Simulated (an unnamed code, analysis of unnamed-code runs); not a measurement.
# Li9S3N (Pm-3m): the host for defect calculations, part 3 of 3

Aim: the runs on the perfect crystal Li9S3N (Pm-3m) that a defect calculation needs first.

unnamed code; plane-wave PAW DFT, PBEsol; single point of the host's primitive cell on a dense mesh (the session's first sound run).

So far: Set-up; Primitive cell on a dense mesh; Self-consistent run; Defect free supercell relaxed from its symmetric sites.

## (5) Defect free supercell relaxed from displaced atoms

This step: plane-wave PAW DFT, PBEsol; relaxation of the defect-free supercell from random displacements, a test of the host's stability (unnamed code).

The input, pristine.rattled/input.yaml:

```yaml
crystal:
  lattice:
    - [10.9094560367, 5.4547280184, 0.0]
    - [-5.4547280184, 5.4547280184, 0.0]
    - [0.0, 0.0, 10.9094560367]
  atoms:
    - { symbol: Li, position: [0.0, 0.2169627367, 0.3915186316] }
    - { symbol: Li, position: [0.3333333333, 0.8836294034, 0.3915186316] }
    - { symbol: Li, position: [0.6666666667, 0.55029607, 0.3915186316] }
    - { symbol: Li, position: [0.1446418244, 0.0723209122, 0.1084813684] }
    - { symbol: Li, position: [0.4779751577, 0.7389875789, 0.1084813684] }
    - { symbol: Li, position: [0.8113084911, 0.4056542455, 0.1084813684] }
    - { symbol: Li, position: [0.1886915089, 0.5943457545, 0.3915186316] }
    - { symbol: Li, position: [0.5220248423, 0.2610124211, 0.3915186316] }
    - { symbol: Li, position: [0.8553581756, 0.9276790878, 0.3915186316] }
    - { symbol: Li, position: [0.0, 0.7830372633, 0.1084813684] }
    - { symbol: Li, position: [0.3333333333, 0.44970393, 0.1084813684] }
    - { symbol: Li, position: [0.6666666667, 0.1163705966, 0.1084813684] }
    - { symbol: Li, position: [0.0, 0.2169627367, 0.1084813684] }
    - { symbol: Li, position: [0.3333333333, 0.8836294034, 0.1084813684] }
    - { symbol: Li, position: [0.6666666667, 0.55029607, 0.1084813684] }
    - { symbol: Li, position: [0.1886915089, 0.5943457545, 0.1084813684] }
    - { symbol: Li, position: [0.5220248423, 0.2610124211, 0.1084813684] }
    - { symbol: Li, position: [0.8553581756, 0.9276790878, 0.1084813684] }
    - { symbol: Li, position: [0.0, 0.5, 0.25] }
    - { symbol: Li, position: [0.3333333333, 0.1666666667, 0.25] }
    - { symbol: Li, position: [0.6666666667, 0.8333333333, 0.25] }
    - { symbol: Li, position: [0.0, 0.7830372633, 0.3915186316] }
    - { symbol: Li, position: [0.3333333333, 0.44970393, 0.3915186316] }
    - { symbol: Li, position: [0.6666666667, 0.1163705966, 0.3915186316] }
    - { symbol: Li, position: [0.1446418244, 0.0723209122, 0.3915186316] }
    - { symbol: Li, position: [0.4779751577, 0.7389875789, 0.3915186316] }
    - { symbol: Li, position: [0.8113084911, 0.4056542455, 0.3915186316] }
    - { symbol: S, position: [0.0, 0.5, 0.0] }
    - { symbol: S, position: [0.3333333333, 0.1666666667, 0.0] }
    - { symbol: S, position: [0.6666666667, 0.8333333333, 0.0] }
    - { symbol: S, position: [0.1666666667, 0.3333333333, 0.25] }
    - { symbol: S, position: [0.5, 0.0, 0.25] }
    - { symbol: S, position: [0.8333333333, 0.6666666667, 0.25] }
    - { symbol: S, position: [0.1666666667, 0.8333333333, 0.25] }
    - { symbol: S, position: [0.5, 0.5, 0.25] }
    - { symbol: S, position: [0.8333333333, 0.1666666667, 0.25] }
    - { symbol: "N", position: [0.0, 0.0, 0.0] }
    - { symbol: "N", position: [0.3333333333, 0.6666666667, 0.0] }
    - { symbol: "N", position: [0.6666666667, 0.3333333333, 0.0] }
    - { symbol: Li, position: [0.0, 0.2169627367, 0.8915186316] }
    - { symbol: Li, position: [0.3333333333, 0.8836294034, 0.8915186316] }
    - { symbol: Li, position: [0.6666666667, 0.55029607, 0.8915186316] }
    - { symbol: Li, position: [0.1446418244, 0.0723209122, 0.6084813684] }
    - { symbol: Li, position: [0.4779751577, 0.7389875789, 0.6084813684] }
    - { symbol: Li, position: [0.8113084911, 0.4056542455, 0.6084813684] }
    - { symbol: Li, position: [0.1886915089, 0.5943457545, 0.8915186316] }
    - { symbol: Li, position: [0.5220248423, 0.2610124211, 0.8915186316] }
    - { symbol: Li, position: [0.8553581756, 0.9276790878, 0.8915186316] }
    - { symbol: Li, position: [0.0, 0.7830372633, 0.6084813684] }
    - { symbol: Li, position: [0.3333333333, 0.44970393, 0.6084813684] }
    - { symbol: Li, position: [0.6666666667, 0.1163705966, 0.6084813684] }
    - { symbol: Li, position: [0.0, 0.2169627367, 0.6084813684] }
    - { symbol: Li, position: [0.3333333333, 0.8836294034, 0.6084813684] }
    - { symbol: Li, position: [0.6666666667, 0.55029607, 0.6084813684] }
    - { symbol: Li, position: [0.1886915089, 0.5943457545, 0.6084813684] }
    - { symbol: Li, position: [0.5220248423, 0.2610124211, 0.6084813684] }
    - { symbol: Li, position: [0.8553581756, 0.9276790878, 0.6084813684] }
    - { symbol: Li, position: [0.0, 0.5, 0.75] }
    - { symbol: Li, position: [0.3333333333, 0.1666666667, 0.75] }
    - { symbol: Li, position: [0.6666666667, 0.8333333333, 0.75] }
    - { symbol: Li, position: [0.0, 0.7830372633, 0.8915186316] }
    - { symbol: Li, position: [0.3333333333, 0.44970393, 0.8915186316] }
    - { symbol: Li, position: [0.6666666667, 0.1163705966, 0.8915186316] }
    - { symbol: Li, position: [0.1446418244, 0.0723209122, 0.8915186316] }
    - { symbol: Li, position: [0.4779751577, 0.7389875789, 0.8915186316] }
    - { symbol: Li, position: [0.8113084911, 0.4056542455, 0.8915186316] }
    - { symbol: S, position: [0.0, 0.5, 0.5] }
    - { symbol: S, position: [0.3333333333, 0.1666666667, 0.5] }
    - { symbol: S, position: [0.6666666667, 0.8333333333, 0.5] }
    - { symbol: S, position: [0.1666666667, 0.3333333333, 0.75] }
    - { symbol: S, position: [0.5, 0.0, 0.75] }
    - { symbol: S, position: [0.8333333333, 0.6666666667, 0.75] }
    - { symbol: S, position: [0.1666666667, 0.8333333333, 0.75] }
    - { symbol: S, position: [0.5, 0.5, 0.75] }
    - { symbol: S, position: [0.8333333333, 0.1666666667, 0.75] }
    - { symbol: "N", position: [0.0, 0.0, 0.5] }
    - { symbol: "N", position: [0.3333333333, 0.6666666667, 0.5] }
    - { symbol: "N", position: [0.6666666667, 0.3333333333, 0.5] }
basis:
  ecutwfc: 280
  xc_grid: 2
hamiltonian:
  xc: pbesol
kpoints:
  mp_grid: { grid: [1, 1, 1] }
scf:
  occupations: { method: fermi_dirac, width: 0.01 }
  max_iter: 80
output:
  forces: true
relax:
  f_tol: 0.01
  max_steps: 120
  random_displacement: { amplitude: 0.08, seed: 57 }
checkpoint:
  write: "../pristine.rattled.run"
  compress: false
  write_wavefunctions: false
  write_every: 100000
```

Launch:

```
> dft run input.yaml --threads 4 --pin off --max-ram 7536MiB --backend cpu --events-out ev --progress --plain --runs-dir out
```

Numbers of over 12 decimals in the logs are rounded to 6 here.

The log of the run:

```text
[...]
Crystal: 78 atoms, lattice volume = 973.802 Å³
Basis set: ecut = 280 eV, 10397 PW (Γ), exchange–correlation on 144×90×120 points (8 copies of the dense FFT grid, shifted against one another)
Bands: 228, of which v1, the nominal top of the filled ones, is band 150 counted from 1 (149 counted from 0)
Symmetry: 1 space group operations
k-points: 1
[...]
SCF iter   1: F=—  HF=-29236.475803 eV  |F-HF|=—  |Δ(HF+E_count)|=         —  Δρ=8.85e-3  dr2=5.46e-1  ethr=1.77e-3  ⟨swp⟩=6.0  Hψ=973  notcnv=0  defer=60
[...]
SCF iter   6: F=-29236.317304 eV  HF=-29236.317305 eV  |F-HF|=1.49e-7  |Δ(HF+E_count)|=   6.84e-9  Δρ=5.77e-6  dr2=4.70e-7  ethr=8.33e-10  ⟨swp⟩=4.0  Hψ=533  notcnv=0
SCF 1 converged in 6 iterations: F = -29236.317304 eV  dr2 = 4.70e-7
[...]
relax step   1: F+E_penalty+E_count = -29236.31730448 eV  Δ(F+E_penalty+E_count) = +0.000e0 eV  max|allowed force component| = 7.087e-1 eV/Å  Δτ_max = 0.0000 Å  (6 SCF iters, dr2 threshold 2.50e-6 eV, accepted)
[...]
relax step   2: F+E_penalty+E_count = -29237.20370919 eV  Δ(F+E_penalty+E_count) = -8.864e-1 eV  max|allowed force component| = 3.647e-1 eV/Å  Δτ_max = 0.0939 Å  (6 SCF iters, dr2 threshold 3.14e-5 eV, accepted)
relax step   3: F+E_penalty+E_count = -29237.40688254 eV  Δ(F+E_penalty+E_count) = -2.032e-1 eV  max|allowed force component| = 5.091e-2 eV/Å  Δτ_max = 0.0858 Å  (6 SCF iters, dr2 threshold 8.31e-6 eV, accepted)
relax step   4: F+E_penalty+E_count = -29237.41348072 eV  Δ(F+E_penalty+E_count) = -6.598e-3 eV  max|allowed force component| = 1.354e-2 eV/Å  Δτ_max = 0.0119 Å  (6 SCF iters, dr2 threshold 1.62e-7 eV, accepted)
SCF iter   1: F=—  HF=-29237.416691 eV  |F-HF|=—  |Δ(HF+E_count)|=         —  Δρ=2.60e-4  dr2=7.82e-4  ethr=2.17e-6  ⟨swp⟩=3.0  Hψ=371  notcnv=0  defer=74
[...]
SCF iter   6: F=-29237.414396 eV  HF=-29237.414396 eV  |F-HF|=1.82e-11  |Δ(HF+E_count)|=   1.14e-9  Δρ=3.36e-7  dr2=9.65e-10  ethr=6.10e-12  ⟨swp⟩=1.0  Hψ=478  notcnv=0
SCF 5 converged in 6 iterations: F = -29237.414396 eV  dr2 = 9.65e-10
relax step   5: F+E_penalty+E_count = -29237.41439601 eV  Δ(F+E_penalty+E_count) = -9.153e-4 eV  max|allowed force component| = 8.158e-3 eV/Å  Δτ_max = 0.0089 Å  (6 SCF iters, accepted)
SCF converged after 6 iterations
Free energy (F): -29237.414396 eV
[...]
Internal energy: -29237.414396 eV  (E = F + TS)
E sigma→0 (E₀):  -29237.414396 eV
Fermi energy:    4.918246 eV
[...]
--- Forces (eV/Å), atoms counted from 1 ---
  atom   1  Li     0.00225289    -0.00412852     0.00182798
  atom   2  Li     0.00194317     0.00066737     0.00049281
  atom   3  Li     0.00292172    -0.00249879     0.00131313
  atom   4  Li    -0.00146609    -0.00562073     0.00042663
  atom   5  Li     0.00018575    -0.00039597    -0.00075938
  atom   6  Li    -0.00060029    -0.00391638    -0.00203495
  atom   7  Li    -0.00177192     0.00306602     0.00025287
  atom   8  Li    -0.00169714     0.00071371    -0.00237630
  atom   9  Li    -0.00024020     0.00192199     0.00064510
  atom  10  Li    -0.00102984    -0.00023691    -0.00173194
  atom  11  Li    -0.00093479     0.00463635     0.00041636
  atom  12  Li    -0.00189862     0.00211444     0.00245615
  atom  13  Li    -0.00075906     0.00225846    -0.00599082
  atom  14  Li    -0.00340004    -0.00007501     0.00403970
  atom  15  Li     0.00060797     0.00263320     0.00253654
  atom  16  Li    -0.00145386    -0.00230589    -0.00017199
  atom  17  Li    -0.00133905    -0.00344030     0.00114548
  atom  18  Li     0.00123185    -0.00051528     0.00360580
  atom  19  Li    -0.00153810    -0.00306482    -0.00102766
  atom  20  Li     0.00180256    -0.00074571     0.00073976
  atom  21  Li    -0.00218093    -0.00468011    -0.00180253
  atom  22  Li     0.00204863    -0.00202484    -0.00428552
  atom  23  Li     0.00310325    -0.00253823     0.00137117
  atom  24  Li     0.00261790    -0.00273296    -0.00304691
  atom  25  Li    -0.00089150     0.00027766     0.00248741
  atom  26  Li    -0.00041693     0.00228130    -0.00242303
  atom  27  Li    -0.00183052     0.00034403     0.00126092
  atom  28  S      0.00815795    -0.00212968    -0.00156691
  atom  29  S     -0.00024618     0.00330805     0.00383798
  atom  30  S     -0.00074166     0.00014329    -0.00138014
  atom  31  S      0.00166946     0.00349995    -0.00081001
  atom  32  S      0.00025921    -0.00006089    -0.00176373
  atom  33  S     -0.00553556     0.00270487     0.00230860
  atom  34  S      0.00425960     0.00418062     0.00058515
  atom  35  S     -0.00131936    -0.00044058    -0.00033314
  atom  36  S      0.00184064     0.00192676     0.00148140
  atom  37  N     -0.00364458     0.00416473    -0.00088688
  atom  38  N      0.00415330     0.00098788     0.00065261
  atom  39  N     -0.00128241    -0.00237740    -0.00069635
  atom  40  Li     0.00136760    -0.00349564    -0.00081345
[...]
atom  67  S      0.00143546     0.00323329     0.00183823
  atom  68  S     -0.00156871     0.00022593    -0.00296987
  atom  69  S      0.00381378    -0.00099371     0.00234769
  atom  70  S     -0.00384182    -0.00073192     0.00225267
  atom  71  S      0.00380527     0.00046551     0.00254972
  atom  72  S     -0.00754630     0.00465086    -0.00245499
  atom  73  S      0.00130869    -0.00258321    -0.00000209
  atom  74  S     -0.00056852     0.00138323     0.00040950
  atom  75  S      0.00555043    -0.00357707     0.00238843
  atom  76  N     -0.00115653     0.00012623     0.00091308
  atom  77  N      0.00005612    -0.00102698    -0.00177329
  atom  78  N     -0.00094670     0.00298324     0.00089793
  max |Σ_I F_I| component: 1.05e-4 eV/Å
--- Relaxed structure (5 steps of the walk, 5 accepted, 0 SCFs on fresh bases) ---
  F+E_penalty+E_count = -29237.41439601 eV   max|allowed force component| = 8.158e-3 eV/Å
  atoms:
    - { symbol: Li, position: [-0.000345, 0.217887, 0.393620] }
    - { symbol: Li, position: [0.332933, 0.884236, 0.393346] }
    - { symbol: Li, position: [0.666354, 0.551060, 0.393330] }
    - { symbol: Li, position: [0.144178, 0.072200, 0.109926] }
    - { symbol: Li, position: [0.477202, 0.738321, 0.110532] }
    - { symbol: Li, position: [0.810556, 0.405290, 0.110548] }
    - { symbol: Li, position: [0.188810, 0.594172, 0.391540] }
    - { symbol: Li, position: [0.522185, 0.260932, 0.391559] }
    - { symbol: Li, position: [0.855634, 0.927650, 0.391357] }
    - { symbol: Li, position: [-0.000175, 0.782274, 0.108668] }
    - { symbol: Li, position: [0.332913, 0.448216, 0.108035] }
    - { symbol: Li, position: [0.666385, 0.115062, 0.108010] }
    - { symbol: Li, position: [-0.000419, 0.217311, 0.108827] }
    - { symbol: Li, position: [0.333217, 0.884456, 0.107977] }
    - { symbol: Li, position: [0.666305, 0.551074, 0.108120] }
    - { symbol: Li, position: [0.189022, 0.594554, 0.110405] }
    - { symbol: Li, position: [0.522346, 0.261067, 0.110341] }
    - { symbol: Li, position: [0.855357, 0.927475, 0.109780] }
    - { symbol: Li, position: [5.270364715909137e-5, 0.500375, 0.250926] }
    - { symbol: Li, position: [0.333190, 0.166571, 0.250864] }
    - { symbol: Li, position: [0.666849, 0.833826, 0.251021] }
    - { symbol: Li, position: [-0.000258, 0.781918, 0.393819] }
    - { symbol: Li, position: [0.333026, 0.448650, 0.393370] }
    - { symbol: Li, position: [0.666357, 0.115379, 0.393588] }
    - { symbol: Li, position: [0.143821, 0.071893, 0.391205] }
    - { symbol: Li, position: [0.477227, 0.738481, 0.391462] }
    - { symbol: Li, position: [0.810584, 0.405155, 0.391321] }
    - { symbol: S, position: [-0.000308, 0.499886, 0.001148] }
    - { symbol: S, position: [0.333016, 0.166364, 0.000609] }
    - { symbol: S, position: [0.666386, 0.833123, 0.000707] }
    - { symbol: S, position: [0.166322, 0.333067, 0.250877] }
    - { symbol: S, position: [0.499692, -0.000230, 0.250860] }
    - { symbol: S, position: [0.833101, 0.666428, 0.250855] }
    - { symbol: S, position: [0.166324, 0.833126, 0.250864] }
    - { symbol: S, position: [0.499637, 0.499594, 0.250828] }
    - { symbol: S, position: [0.832837, 0.166105, 0.250858] }
    - { symbol: N, position: [-0.000281, -0.000247, 0.000843] }
    - { symbol: N, position: [0.332983, 0.666387, 0.000844] }
    - { symbol: N, position: [0.666431, 0.333166, 0.000879] }
    - { symbol: Li, position: [-0.000199, 0.218095, 0.893979] }
    - { symbol: Li, position: [0.332803, 0.884146, 0.893252] }
    - { symbol: Li, position: [0.666549, 0.551047, 0.893384] }
    - { symbol: Li, position: [0.144039, 0.071957, 0.610099] }
    - { symbol: Li, position: [0.477148, 0.738513, 0.610317] }
    - { symbol: Li, position: [0.810640, 0.405147, 0.610248] }
    - { symbol: Li, position: [0.188747, 0.593978, 0.891532] }
    - { symbol: Li, position: [0.522154, 0.261152, 0.891529] }
    - { symbol: Li, position: [0.855758, 0.927901, 0.890903] }
    - { symbol: Li, position: [-0.000295, 0.782004, 0.608478] }
    - { symbol: Li, position: [0.332980, 0.448352, 0.608153] }
    - { symbol: Li, position: [0.666357, 0.115030, 0.608295] }
    - { symbol: Li, position: [-0.000216, 0.217572, 0.608487] }
    - { symbol: Li, position: [0.333047, 0.884352, 0.608080] }
    - { symbol: Li, position: [0.666534, 0.551038, 0.608098] }
    - { symbol: Li, position: [0.188893, 0.594375, 0.610412] }
    - { symbol: Li, position: [0.522333, 0.261331, 0.610377] }
    - { symbol: Li, position: [0.855446, 0.927752, 0.610221] }
    - { symbol: Li, position: [-0.000173, 0.499825, 0.750977] }
    - { symbol: Li, position: [0.332951, 0.166360, 0.750903] }
    - { symbol: Li, position: [0.666185, 0.832775, 0.750964] }
    - { symbol: Li, position: [-0.000360, 0.781563, 0.894013] }
    - { symbol: Li, position: [0.333161, 0.448723, 0.893281] }
    - { symbol: Li, position: [0.666377, 0.115450, 0.893306] }
    - { symbol: Li, position: [0.143631, 0.071631, 0.890983] }
    - { symbol: Li, position: [0.477198, 0.738700, 0.891666] }
    - { symbol: Li, position: [0.810693, 0.405114, 0.891636] }
    - { symbol: S, position: [-0.000310, 0.499740, 0.500801] }
    - { symbol: S, position: [0.333062, 0.166431, 0.500885] }
    - { symbol: S, position: [0.666357, 0.833154, 0.500798] }
    - { symbol: S, position: [0.166435, 0.333084, 0.750850] }
    - { symbol: S, position: [0.499601, -0.000160, 0.750801] }
    - { symbol: S, position: [0.833164, 0.666240, 0.750913] }
    - { symbol: S, position: [0.166290, 0.832982, 0.750861] }
    - { symbol: S, position: [0.499813, 0.499952, 0.750829] }
    - { symbol: S, position: [0.833106, 0.166660, 0.750857] }
    - { symbol: N, position: [-0.000271, -0.000186, 0.500883] }
    - { symbol: N, position: [0.333008, 0.666394, 0.500864] }
    - { symbol: N, position: [0.666398, 0.333095, 0.500832] }
```

Run time: 9.7 s. Hardware: 4 threads of Arm Neoverse V2, shared host; peak memory 0.7 GiB.

Relaxation path:

```csv
step,energy less that of the first step (eV),largest force component (eV/Å)
1,0.0000,0.7087
2,-0.8864,0.3647
3,-1.0896,0.0509
4,-1.0962,0.0135
5,-1.0971,0.0082
```

The atoms that moved most (Å, from the sites as typed, ahead of the random displacement, the mean shift of all atoms taken out):

```csv
atom,dx,dy,dz,length
Li61,0.006,-0.007,0.018,0.020
Li40,-0.006,0.008,0.017,0.020
Li48,0.005,0.006,-0.016,0.018
Li64,-0.005,-0.007,-0.015,0.017
Li22,0.005,-0.005,0.016,0.017
Li11,0.005,-0.008,-0.014,0.017
Li12,0.006,-0.006,-0.015,0.017
Li14,-0.004,0.007,-0.015,0.017
```

The relaxation ends 14 meV an atom lower than the displaced start, with a largest force component of 0.0082 eV/Å.

## (6) Summary of results

```
supercell relaxed in its symmetry less the displaced and relaxed one : 0.000 eV
energy an atom at the zone centre alone less that on the dense mesh  : 0.037 eV
```

What this shows: Step 4: From the first step to the last the energy fell by 0.015 eV, and the largest move was 0.015 Å (Li42 and 23 other atoms alike). Step 5: The energy fell by 1.097 eV from the randomly displaced start; against the sites as typed, Li61 ends farthest off, by 0.02 Å, once the mean shift is taken out. The displaced cell ends within 0.01 eV of the symmetric one relaxed in its symmetry, so no lower structure shows in this supercell. All at zero temperature.

[Logs are printed without paths, hosts, clocks, repeated set-up lines and the standing remarks that a program may print on its own settings, such as how far it seeks lower states.]

[Hosts, paths, dates, database ids (printed as entryN), source tags and the programs' standing remarks are cut or masked in the printed files.]

[Runs of the host that timed out are not shown.]

[For some hosts the program warned that the k-mesh of the response run may be too coarse for force constants and the static dielectric constant; such warnings are not always shown.]
